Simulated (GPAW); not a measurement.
Two runs on SrTiO3 (Tausonite).

It takes space group Pm-3m (No. 221, cubic). The conventional cell has a = 3.905 Å, b = 3.905 Å, c = 3.905 Å, α = 90.00°, β = 90.00°, γ = 90.00°. Sr has 12 O at 2.76 Å nearest. Nearest to Ti lie 6 O at 1.95 Å. Nearest to O lie 2 Ti at 1.95 Å and 4 Sr at 2.76 Å. Farther neighbours and most contacts between anions are not listed.

```
Sr Ti O
1.0
     3.90528    0.00000    0.00000
     0.00000    3.90528    0.00000
     0.00000    0.00000    3.90528
Sr Ti O
1 1 3
Direct
  0.50000 0.50000 0.50000
  0.00000 0.00000 0.00000
  0.50000 0.00000 0.00000
  0.00000 0.50000 0.00000
  0.00000 0.00000 0.50000
```

The cell and positions come from the Crystallography Open Database and are kept as given unless a step says otherwise.

The first (GPAW, G0W0 on PBE, PAW, 4×4×4 mesh, 313 bands, screening to 175 eV, Godby-Needs plasmon pole) moved the gap on the mesh from 1.90 eV to 3.85 eV.

Q: What gap does the second give (GPAW, G0W0 on PBE, PAW, 4×4×4 mesh, 313 bands, screening to 175 eV, full frequency, Hilbert transform)?

3.89 eV, that is +0.05 eV from the first. These two treatments agree here; that need not hold for other pole counts or grids.

These stock PAW sets were not made for GW.

In the G0W0 run levels were corrected at 2 k points alone, so a gap called «on the mesh» is the least over those, and an edge elsewhere would be missed.

Wall times in the study that this comes from, which may hold more runs than are used here (GPAW, PBE, SrTiO3, 5 atoms, k-mesh 4×4×4, cutoff 600 eV), all on 4 MPI ranks of Intel Xeon Platinum 8559C (Emerald Rapids), shared host:

| run | bands | screening cutoff | frequencies | wall time |
| --- | --- | --- | --- | --- |
| states at fixed density | 323 | – | – | 21 s |
| G0W0 | 313 | 175 eV | plasmon pole | 3.7 min |
| G0W0 | 313 | 175 eV | full frequency | 5.6 min |

Each time is that of one step. Some steps read the files of earlier runs, which need not all be listed here.

[Paths, hosts, dates, memory and timing lines, banners, echoed tables and standing remarks are left out of the program output.]

[Logs are printed without paths, hosts, clocks, repeated set-up lines and the standing remarks that a program may print on its own settings, such as how far it seeks lower states.]

[Runs of the session that timed out or met a known fault of the program may be left out.]

[Hosts, paths, dates, database ids (printed as entryN), source tags and the programs' standing remarks are cut or masked in the printed files.]
